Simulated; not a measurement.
```xyz
1
Lattice="-1.658 1.658 1.658 1.658 -1.658 1.658 1.658 1.658 -1.658" Properties=species:S:1:pos:R:3 pbc="T T T" subject="Doping Ta (Im-3m) with electrons and holes" method="DFT PBE, scalar-relativistic, plane waves, PAW; PAW set soft_1" program="unnamed code" settings_of_one_run="cutoff 420 eV, 12×12×12 k-mesh, Methfessel-Paxton occupations, smearing width 0.2 eV, 20×20×20 scattering mesh, 4×4×4 q-mesh, PAW set soft 1" cost="11 runs, 11 min in all on 8 threads of Arm Neoverse V2, shared host (the runs of this entry)" notes="No spin–orbit coupling, which matters for Ta. The cell is held at the neutral lattice, and the background stands in for dopants, which would also scatter. By the run’s own test, which takes the component that moves most, the resistivity at 300 K moves by 6 % between its two finest scattering meshes, so it is not converged. In the run quoted no mode is imaginary at the wavevectors of the 4×4×4 mesh; wavevectors off that mesh are interpolated. Only scattering by harmonic phonons counts; impurities, grain boundaries and thermal expansion are left out." run="PBE, q 4×4×4, k 12×12×12, scattering 20×20×20" coupling_constant_lambda="0.941" log_mean_phonon_energy_omega_log="12.2 meV" states_at_the_fermi_level="0.654 states/eV/spin/cell" resistivity_at_300_k="13.7 μΩ cm" drude_plasma_energy="8.70 eV" resistivity_times_mean_free_path="4.32 × 10⁻¹⁶ Ω m²" hall_coefficient_at_300_k="9.9 × 10⁻¹¹ m³/C" change_between_its_two_finest_scattering_meshes="λ 0 %, resistivity at 300 K 6 %" time_of_that_run="74 s" minus_0p2_electrons_a_cell_n_e_f_lambda_rho_300_k="0.843 states/eV a spin, 1.62, 22.4 μΩ cm" minus_0p15_electrons_a_cell_n_e_f_lambda_rho_300_k="0.791 states/eV a spin, 1.39, 19.4 μΩ cm" minus_0p1_electrons_a_cell_n_e_f_lambda_rho_300_k="0.747 states/eV a spin, 1.22, 17.1 μΩ cm" minus_0p05_electrons_a_cell_n_e_f_lambda_rho_300_k="0.703 states/eV a spin, 1.07, 15.2 μΩ cm" plus_0_electrons_a_cell_n_e_f_lambda_rho_300_k="0.654 states/eV a spin, 0.941, 13.7 μΩ cm" plus_0p05_electrons_a_cell_n_e_f_lambda_rho_300_k="0.615 states/eV a spin, 0.840, 12.5 μΩ cm" plus_0p1_electrons_a_cell_n_e_f_lambda_rho_300_k="0.588 states/eV a spin, 0.769, 11.6 μΩ cm" plus_0p15_electrons_a_cell_n_e_f_lambda_rho_300_k="0.561 states/eV a spin, 0.707, 10.8 μΩ cm" plus_0p2_electrons_a_cell_n_e_f_lambda_rho_300_k="0.537 states/eV a spin, 0.653, 10.2 μΩ cm"
Ta    0.000    0.000    0.000
```

[Logs are printed without paths, hosts, clocks, repeated set-up lines and the standing remarks that a program may print on its own settings, such as how far it seeks lower states.]

[Hosts, paths, dates, database ids (printed as entryN), source tags and the programs' standing remarks are cut or masked in the printed files.]
